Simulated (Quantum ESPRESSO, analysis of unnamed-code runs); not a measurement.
Entries from a set of simulations; values are calculated unless marked as measured. Some values are withheld and marked by numbers in brackets.

**AlP (F-43m):H_i (+1), modes by finite differences (Quantum ESPRESSO)**

The cell holds 55 atoms: 27 Al, 27 P and 1 H. Its edges and angles: a = 11.682 Å, b = 11.682 Å, c = 11.682 Å, α = 60.0°, β = 60.0°, γ = 60.0°. It derives from AlP. Nearest the centre at fractional (0.375, 0.375, 0.542): H55 at 0.18 Å, P28 at 1.59 Å, Al29 at 1.74 Å, P30 at 3.05 Å, P12 at 3.06 Å, P24 at 3.06 Å, Al45 at 3.12 Å, Al27 at 3.13 Å. The cell carries charge +1.

- method: Quantum ESPRESSO plane-wave DFT, PBE, JTH 2.0 PBE potentials; relaxation of all atoms of a defect supercell at fixed charge in a uniform background (and 2 further levels or steps)
- program: Quantum ESPRESSO 7.5 and analysis of the unnamed code runs 0.2.0
- settings of one run: cutoff 544.228 eV, 116 bands, potential files H: H.GGA_PBE-JTH.UPF, P: P.GGA_PBE-JTH.UPF, Al: Al.GGA_PBE-JTH.UPF, valence H: 1.0, P: 5.0, Al: 3.0 e, potential kinds H: paw, P: paw, Al: paw
- cost: 37 runs, 18 min in all on 4 MPI ranks of Arm Neoverse V2, shared host (the runs of this entry)
- notes: The cell carries charge +1 in a uniform background. The program’s warnings: negative rho. Limits: harmonic modes at zero temperature, one cell at the zone centre, and PBE’s own bond lengths, which move frequencies by a few per cent; hydrogen in a bridge or a short hydrogen bond is strongly anharmonic, and modes on the outer displaced atoms depend on the cut.
- atoms displaced: 6
- highest modes: [1]
- highest mode lies on: H55, share 0.98

Fill in the bracketed values.

[1] highest modes (H_i (bond centre, by P)): 2357, 445 (2 modes), 382, 381 cm⁻¹. The highest mode lies at 2357 cm⁻¹, with a share of 0.98 on H55.

[Hosts, paths, dates, database ids (printed as entryN), source tags and the programs' standing remarks are cut or masked in the printed files.]
